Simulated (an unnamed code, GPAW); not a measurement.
AlN (F-43m):

```cif
data_structure
_symmetry_space_group_name_H-M 'P 1'
_symmetry_Int_Tables_number 1
_cell_length_a 3.0886
_cell_length_b 3.0886
_cell_length_c 3.0886
_cell_angle_alpha 60.000
_cell_angle_beta 60.000
_cell_angle_gamma 60.000
_cell_volume 20.83
loop_
_atom_site_label
_atom_site_type_symbol
_atom_site_fract_x
_atom_site_fract_y
_atom_site_fract_z
_atom_site_occupancy
Al1 Al 0.00000 0.00000 0.00000 1
N1 N 0.25000 0.25000 0.25000 1
```

Question: How large are the leading components of χ(2) far below the gap, by density functional theory with PBE, without spin-orbit coupling?

Answer: By program:

```tsv
component	GPAW, PBE, without local fields, mesh 12×12×12 (pm/V)	unnamed code, PBE, with local fields (pm/V)
xyz	0.0	0.4
```

Sizes are given without sign. The space group F-43m has no centre of inversion. The columns differ in physics, since local fields as a rule lower χ(2), and sums over mesh points converge slowly, so differences of tens of per cent are common.

Wall times in the study that this comes from, which may hold more runs than are used here (PBE, AlN, 2 atoms), on shared hosts:

| program | run | k-mesh | cutoff | hardware | wall time |
| --- | --- | --- | --- | --- | --- |
| unnamed code | SCF and bands | 9×9×9 | 420 eV | 4 threads of Intel Xeon 6975P-C (Granite Rapids) | 0.39 s |
| unnamed code | dielectric response | 9×9×9 | 420 eV | 4 threads of Intel Xeon 6975P-C (Granite Rapids) | 9.9 s |

Each time is that of one step. Some steps read the files of earlier runs, which need not all be listed here.

[Logs are printed without paths, hosts, clocks, repeated set-up lines and the standing remarks that a program may print on its own settings, such as how far it seeks lower states.]
